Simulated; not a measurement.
**Eu2ZnSb2: parallel and opposed starts**

Does Eu2ZnSb2 prefer parallel or opposed moments?

Calculated with an electronic-structure code; PBEsol with U = 6 eV on Eu f; plane-wave spin-polarised DFT, collinear, default PAW files, self-consistent single point.

Report form: the programs' logs are mostly left out.

In doubt: couplings from runs with rigid moments are approximate, which bears on exchange couplings and what follows from them.

## 1. Starting point

The structure is hexagonal, space group P-6m2 (No. 187). The conventional cell has a = 4.675 Å, b = 4.675 Å, c = 8.134 Å, α = 90.00°, β = 90.00°, γ = 120.00°. Nearest to Eu lie 6 Sb at 3.27 to 3.50 Å and 3 Zn at 3.50 Å. Nearest to Zn lie 3 Sb at 2.70 Å and 6 Eu at 3.50 Å. Sb has 6 Eu at 3.27 Å nearest. Nearest to Sb lie 3 Zn at 2.70 Å and 6 Eu at 3.50 Å. Farther neighbours are not listed.

## 2. Order 1, typed as ferro ++

The first start has every moment pointing the same way.

Contents of input.yaml:

```yaml
crystal:
  lattice:
    - [4.6751830375, 0.0, 0.0]
    - [-2.3375915188, 4.0488272778, 0.0]
    - [0.0, 0.0, 8.133557]
  atoms:
    - { symbol: Eu, position: [0.66666667, 0.33333333, 0.226403], spin: 7.0 }
    - { symbol: Eu, position: [0.66666667, 0.33333333, 0.773597], spin: 7.0 }
    - { symbol: Zn, position: [0.0, 0.0, 0.5] }
    - { symbol: Sb, position: [0.0, 0.0, 0.0] }
    - { symbol: Sb, position: [0.33333333, 0.66666667, 0.5] }
magnetization:
  spin_polarized: true
kpoints:
  mp_grid: { grid: [10, 10, 6] }
hamiltonian:
  xc: pbesol
  hubbard:
    sites: [{ species: Eu, l: f, u_eff: 6.0 }]
    projectors: ortho-atomic
scf:
  occupations: { method: fermi_dirac, width: 0.1 }
checkpoint:
  write: ground.run
  compress: false
  write_wavefunctions: false
  write_every: 100000
```

The run is started by

```console
$ dft run input.yaml --threads 4 --pin off --max-ram 8192MiB --backend cpu --events-out ev --progress --plain --runs-dir out
```

Wall time 79 s (4 threads of Arm Neoverse V1, shared host); peak memory 1.2 GiB; 5 min of CPU time.

Site moment by atom:

| atom | site moment (μB) |
| --- | --- |
| Eu1 | 6.92 |
| Eu2 | 6.92 |
| Zn3 | 0.01 |
| Sb4 | -0.09 |
| Sb5 | -0.02 |

The run ends ferromagnetic, with moments up to 6.92 μB.

## 3. Start 2: antiferro +−

Opposed moments come next; the k mesh has the same density, so that energies compare.

Edit input.yaml of step 2 so:

```diff
@@ -7,3 +7,3 @@
     - { symbol: Eu, position: [0.66666667, 0.33333333, 0.226403], spin: 7.0 }
-    - { symbol: Eu, position: [0.66666667, 0.33333333, 0.773597], spin: 7.0 }
+    - { symbol: Eu, position: [0.66666667, 0.33333333, 0.773597], spin: -7.0 }
     - { symbol: Zn, position: [0.0, 0.0, 0.5] }
```

Elapsed: 96 s, on 4 threads; peak memory 1.4 GiB.

Site moment by atom:

| atom | site moment (μB) |
| --- | --- |
| Eu1 | 6.94 |
| Eu2 | -6.94 |
| Zn3 | 0.00 |
| Sb4 | 0.00 |
| Sb5 | 0.00 |

The run ends antiferromagnetic, with moments up to 6.94 μB, 0.258 meV an atom below the first run in free energy.

## 4. Start 3: antiferro q=(0,1/2,0) +−−+

Wavevectors q are in fractions of the reciprocal vectors of the first cell as typed.

This order needs a doubled cell of 10 atoms.

input.yaml, the sections that differ from step 3:

```yaml
crystal:
  lattice:
    - [4.6751830375, 0.0, 0.0]
    - [-4.6751830376, 8.0976545556, 0.0]
    - [0.0, 0.0, 8.133557]
  atoms:
    - { symbol: Eu, position: [0.66666667, 0.166666665, 0.226403], spin: 7.0 }
    - { symbol: Eu, position: [0.66666667, 0.666666665, 0.226403], spin: -7.0 }
    - { symbol: Eu, position: [0.66666667, 0.166666665, 0.773597], spin: -7.0 }
    - { symbol: Eu, position: [0.66666667, 0.666666665, 0.773597], spin: 7.0 }
    - { symbol: Zn, position: [0.0, 0.0, 0.5] }
    - { symbol: Zn, position: [0.0, 0.5, 0.5] }
    - { symbol: Sb, position: [0.0, 0.0, 0.0] }
    - { symbol: Sb, position: [0.0, 0.5, 0.0] }
    - { symbol: Sb, position: [0.33333333, 0.333333335, 0.5] }
    - { symbol: Sb, position: [0.33333333, 0.833333335, 0.5] }
kpoints:
  mp_grid: { grid: [10, 5, 6] }
# magnetization, hamiltonian, scf, checkpoint: as in step 3
```

Wall time 6.4 min (4 threads); peak memory 4.3 GiB.

The run was cut off at its time limit.

The program's message: “Error: SIGTERM received: cancelled by the caller after 5 completed SCF iterations”

## 5. Run 4 (antiferro q=(0,0,1/2) +−−+)

The density is converged from the given moments; the state reached depends on that start.

The cell is doubled to 10 atoms to hold this order.

input.yaml, the sections that differ from step 4:

```yaml
crystal:
  lattice:
    - [4.6751830375, 0.0, 0.0]
    - [-2.3375915188, 4.0488272778, 0.0]
    - [0.0, 0.0, 16.267114]
  atoms:
    - { symbol: Eu, position: [0.66666667, 0.33333333, 0.1132015], spin: 7.0 }
    - { symbol: Eu, position: [0.66666667, 0.33333333, 0.6132015], spin: -7.0 }
    - { symbol: Eu, position: [0.66666667, 0.33333333, 0.3867985], spin: -7.0 }
    - { symbol: Eu, position: [0.66666667, 0.33333333, 0.8867985], spin: 7.0 }
    - { symbol: Zn, position: [0.0, 0.0, 0.25] }
    - { symbol: Zn, position: [0.0, 0.0, 0.75] }
    - { symbol: Sb, position: [0.0, 0.0, 0.0] }
    - { symbol: Sb, position: [0.0, 0.0, 0.5] }
    - { symbol: Sb, position: [0.33333333, 0.66666667, 0.25] }
    - { symbol: Sb, position: [0.33333333, 0.66666667, 0.75] }
kpoints:
  mp_grid: { grid: [10, 10, 3] }
# magnetization, hamiltonian, scf, checkpoint: as in step 4
```

Elapsed: 2.9 min, on 4 threads; peak memory 2.3 GiB.

The run ends antiferromagnetic, with moments up to 6.92 μB, 0.880 meV an atom above the first run in free energy.

## 6. Ranking

Lowest of the starts tried; no proof of the ground state. Ranking, by row:

| typed order | final state | order kept | energy over the lowest (meV an atom) | energy (meV a magnetic atom) | largest moment (μB) | net moment (μB a cell) | atoms |
| --- | --- | --- | --- | --- | --- | --- | --- |
| antiferro +- | antiferromagnetic | yes | 0 | 0 | 6.937 | 0 | 5 |
| ferro ++ | ferromagnetic | yes | 0.258 | 0.646 | 6.925 | 14.05 | 5 |
| antiferro q=(0,0,1/2) +--+ | antiferromagnetic | yes | 1.139 | 2.846 | 6.924 | 0 | 10 |

## 7. Do the couplings give these energies?

Couplings from a run on the lowest state (rigid moments), the nearest shells, then any above a tenth of the largest J:

```
 pair  distance (Å)  mean J (meV)  range within the shell (meV)
Eu–Eu          3.68         0.418                             0
Eu–Eu          4.45         0.262                             0
Eu–Eu          4.68       -0.0281                             0
Eu–Eu          5.95        -0.407                             0
Eu–Eu          6.45        0.0815                             0
Eu–Eu          8.10      -0.00776                             0
Eu–Eu          8.13        0.0450                             0
Eu–Eu          8.90       0.00734                             0
```

With E = −Σ J e·e over ordered pairs, summed pair by pair out to 11.48 Å, the orders cost (meV a magnetic atom):

```
               typed order  self-consistent  from the couplings
              antiferro +-              0.0                 0.0
                  ferro ++              0.6                 2.6
antiferro q=(0,0,1/2) +--+              2.8                 3.8
```

## 8. Outcome

```
lowest state found                : antiferromagnetic (typed antiferro +−)
largest site moment in that state : 6.94 μB
net moment a cell in that state   : 0 μB
next state                        : ferromagnetic, 0.646 meV a magnetic atom higher
```

Of the runs that finished, the antiferromagnetic state from the start «antiferro +−» lies lowest, with moments up to 6.94 μB, 0.65 meV a magnetic atom below the next, a ferromagnetic state. The two lowest states lie so close that the mesh, the functional or spin–orbit coupling could swap them. The moments on Eu change by no more than 1 % between the orders, so they keep their size. A coupling run on the lowest state with moments reads a negative rotation (-3.9 meV a cell at q = (0.00, 0.00, -0.50) of its cell, a point of a coarse mesh), so another order, collinear or not, may lie lower; for orders in the ranking the self-consistent energies outweigh this reading. The couplings rank the orders as the self-consistent runs do; the largest miss is 1.99 meV, on an order at 0.646 meV. Not in the ranking, since the run did not finish: «antiferro q=(0,1/2,0) +−−+». These are free energies at a smearing of 0.1 eV; extrapolated to zero width the step to the next state is 0.820 meV a magnetic atom.

What this leaves open: Only free energies at a smearing of 0.1 eV are compared; with states at the Fermi level the differences shift at zero width. Only 3 distinct end states were reached, which is no proof of the ground state: further patterns and wavevectors are not in the ranking. The cell is a computed entry of a database, at its computed volume; whether it is the phase that this substance takes at low temperature was not checked, so the results belong to this structure alone. The 4f shell is half filled, so it carries no orbital moment to first order.

[Logs and program files are shortened in this print: banners, set-up blocks, solver, clock and traceback lines can be left out without a mark of their own.]

[Logs are printed without paths, hosts, clocks, repeated set-up lines and the standing remarks that a program may print on its own settings, such as how far it seeks lower states.]

[Hosts, paths, dates, database ids (printed as entryN), source tags and the programs' standing remarks are cut or masked in the printed files.]

[Where a cell is said to come from a database of computed structures, the database is the Materials Project.]
